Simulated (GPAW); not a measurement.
All by GPAW, PBE, RPA, without spin-orbit coupling, without spin polarisation; meshes and broadenings differ.

Order these by electronic dielectric constant ε∞ (mean of the axes), highest first.
A. MoSe2 (P6_3/mmc), 20.1 Å³ an atom
B. MoS2 (P6_3/mmc), 17.9 Å³ an atom
C. CaSe (Fm-3m), 25.8 Å³ an atom
D. CdSe (F-43m), 28.9 Å³ an atom

A (12.15), B (11.12), D (9.45), C (5.15).

For reference: MoSe2, ε∞ = 14.91 along the first axis, strongest peak along the first axis at 2.79 eV; MoS2, ε∞ = 13.74 along the first axis, strongest peak along the first axis at 2.94 eV; CaSe, ε∞ = 5.15 along the first axis, strongest peak along the first axis at 5.52 eV; CdSe, ε∞ = 9.45 along the first axis, strongest peak along the first axis at 5.23 eV.

Measured cost of this study's runs, whether or not they are used above (GPAW, PBE, cutoff 500 eV), on shared hosts:

| run | formula | atoms | k-mesh | local-field cutoff | hardware | runs | wall time |
| --- | --- | --- | --- | --- | --- | --- | --- |
| SCF | MoSe2 | 6 | 9×9×2 | – | 1 thread of Arm Neoverse V1 | 4 | 56 to 58 s each |
| states at fixed density | MoSe2 | 6 | 12×12×3 | – | 1 thread of Arm Neoverse V1 | 4 | 8.4 to 8.8 min each |
| dielectric function | MoSe2 | 6 | 12×12×3 | 50 eV | 1 thread of Arm Neoverse V1 | 1 | 78 s |
| SCF | MoS2 | 6 | 9×9×2 | – | 1 thread of Arm Neoverse N1 | 1 | 79 s |
| states at fixed density | MoS2 | 6 | 12×12×3 | – | 1 thread of Arm Neoverse N1 | 1 | 11 min |
| dielectric function | MoS2 | 6 | 12×12×3 | 50 eV | 1 thread of Arm Neoverse N1 | 1 | 97 s |
| SCF | CaSe | 2 | 7×7×7 | – | 1 thread of Intel Xeon Platinum 8488C (Sapphire Rapids) | 7 | 5.8 to 8.1 s each |
| states at fixed density | CaSe | 2 | 10×10×10 | – | 1 thread of Intel Xeon Platinum 8488C (Sapphire Rapids) | 7 | 43 to 54 s each |
| dielectric function | CaSe | 2 | 10×10×10 | 50 eV | 1 thread of Intel Xeon Platinum 8488C (Sapphire Rapids) | 1 | 9.1 s |
| SCF | CdSe | 2 | 6×6×6 | – | 1 thread of Arm Neoverse V2 | 6 | 5.5 to 9.2 s each |
| states at fixed density | CdSe | 2 | 10×10×10 | – | 1 thread of Arm Neoverse V2 | 6 | 71 s to 2.8 min each |
| dielectric function | CdSe | 2 | 10×10×10 | 50 eV | 1 thread of Arm Neoverse V2 | 1 | 8.8 s |
| SCF | MoS2 | 6 | 9×9×2 | – | 1 thread of Arm Neoverse V1 | 3 | 49 to 60 s each |
| states at fixed density | MoS2 | 6 | 12×12×3 | – | 1 thread of Arm Neoverse V1 | 3 | 7.5 to 8.4 min each |

Each time is that of one step. Some steps read the files of earlier runs, which need not all be listed here.
